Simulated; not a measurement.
**MnSb2Se4 monolayer: the Hubbard U worked by hand**

Given the printed responses of MnSb2Se4 monolayer, obtain U by hand and check it against the program.

Program: an electronic-structure code. Level of theory: PBEsol, U by linear response; plane waves, U on orthogonalised atomic orbitals unless named otherwise, collinear spin, no spin–orbit coupling. Results are calculated unless marked as measured.

### 1. Set-up

The cell holds 7 atoms: 1 Mn, 4 Se and 2 Sb. Its edges and angles: a = 6.945 Å, b = 3.978 Å, c = 20.015 Å, α = 90.0°, β = 90.0°, γ = 106.6°. It derives from MnSb2Se4. one layer cut from the bulk crystal, unrelaxed, 15 A of vacuum. Vacuum lies along c.

The cell comes from a database of computed structures, and need not be the one that the compound takes in experiment.

### 2. The response run

The input, input.yaml:

```yaml
crystal:
  lattice:
    - [6.944925169, -2.58e-07, 0.0]
    - [-1.139272169, 3.811348949, 0.0]
    - [0.0, 0.0, 20.014641]
  atoms:
    - { symbol: Mn, position: [0.0, 0.0, 0.5], spin: 4.9 }
    - { symbol: Se, position: [0.73809, 0.369045, 0.466945] }
    - { symbol: Se, position: [0.26191, 0.630955, 0.533055] }
    - { symbol: Se, position: [0.153901, 0.0769505, 0.374726] }
    - { symbol: Se, position: [0.846099, 0.9230495, 0.625274] }
    - { symbol: Sb, position: [0.589715, 0.2948575, 0.588621] }
    - { symbol: Sb, position: [0.410285, 0.7051425, 0.411379] }
magnetization:
  spin_polarized: true
kpoints:
  mp_grid: { grid: [6, 6, 1] }
hamiltonian:
  xc: pbesol
  hubbard:
    sites: [{ species: Mn, l: d, u_eff: linear-response }]
    projectors: ortho-atomic
    lr: { qmesh: [2, 2, 1] }
scf:
  occupations: { method: fermi_dirac, width: 0.05 }
output:
  eigenvalues: true
```

Started as:

```console
$ dft run input.yaml --threads 4 --pin off --max-ram 8192MiB --backend cpu --events-out ev --progress --plain --runs-dir out
```

Numbers of over 12 decimals in the logs are rounded to 6 here.

Output:

```text
Engine: dft, aarch64-unknown-linux-gnu
Pseudopotentials: kind: paw
Pseudopotential: Mn, paw, valence charge 15, recommended cutoff 420 eV (normal), Mn.paw
Pseudopotential: Se, paw, valence charge 16, recommended cutoff 420 eV (normal), Se.paw
Pseudopotential: Sb, paw, valence charge 15, recommended cutoff 420 eV (normal), Sb.paw
Functional definition: PBEsol
  exchange = pbesol_x
[...]
k-point 1 ↑: bands = [... 51 lower, -2.7633, -1.7661, -1.4005, -0.9391, -0.8839, -0.3725, 1.0513, 1.7475, ... 10 higher]
  k-point 2 ↑: bands = [... 51 lower, -3.0564, -1.9452, -1.8574, -1.6022, -1.0260, -0.6150, 1.2125, 1.9182, ... 10 higher]
  k-point 12 ↓: bands = [... 51 lower, -0.7521, 0.7172, 1.3725, 1.5538, 2.1235, 2.1953, 2.2961, 2.3493, ... 10 higher]
Occupation matrices written to <dir>
[key lines of the parts left out:]
SCF converged after 19 iterations
Magnetization: 5.0000 μB (57.0000 up, 52.0000 down)
Free energy (F): -38382.289821 eV
Fermi energy:    0.155702 eV
```

Elapsed: 5.4 min, on 4 threads of Arm Neoverse V2, shared host; peak memory 3.4 GiB.

The cell holds one Mn shell, so at each wavevector the bare response χ₀ and the screened one χ are single numbers (electrons per eV of shift):

| q (fractions) | weight | χ₀ | χ |
| --- | --- | --- | --- |
| 0 0 0 | 0.25 | -0.2243 | -0.1153 |
| 0 -0.5 0 | 0.5 | -0.2359 | -0.1165 |
| -0.5 0 0 | 0.25 | -0.2314 | -0.1162 |

### 3. U from the wavevectors

In the supercell that the mesh stands for, the matrices χ₀ and χ are diagonal in q. The on-site element of χ₀⁻¹ − χ⁻¹ is then the weighted mean of 1/χ₀(q) − 1/χ(q):

| q | 1/χ₀ | 1/χ | difference (eV) | × weight |
| --- | --- | --- | --- | --- |
| 0 0 0 | -4.458 | -8.673 | 4.215 | 1.054 |
| 0 -0.5 0 | -4.239 | -8.584 | 4.345 | 2.172 |
| -0.5 0 0 | -4.322 | -8.606 | 4.284 | 1.071 |

The sum is U = 4.30 eV.

### 4. What came out

```
U by hand                          : 4.30 eV
the program's plain matrix element : 4.30 eV
the U that it reports              : 4.30 eV
```

The hand sum gives 4.30 eV against the program's plain element of 4.30 eV. The point q = 0 alone, where all images are shifted together, would give 4.21 eV. Inverting the averaged responses instead, 1/⟨χ₀⟩ − 1/⟨χ⟩ = 4.30 eV, leaves out how a shift on one site moves its neighbours. U belongs to the state on which the response was measured and to the projectors (ortho-atomic); the state printed in the log is the closing SCF at the computed U.

[Logs and program files are shortened in this print: banners, set-up blocks, solver, clock and traceback lines can be left out without a mark of their own.]

[Logs are printed without paths, hosts, clocks, repeated set-up lines and the standing remarks that a program may print on its own settings, such as how far it seeks lower states.]

[Hosts, paths, dates, database ids (printed as entryN), source tags and the programs' standing remarks are cut or masked in the printed files.]

[Where a cell is said to come from a database of computed structures, the database is the Materials Project.]
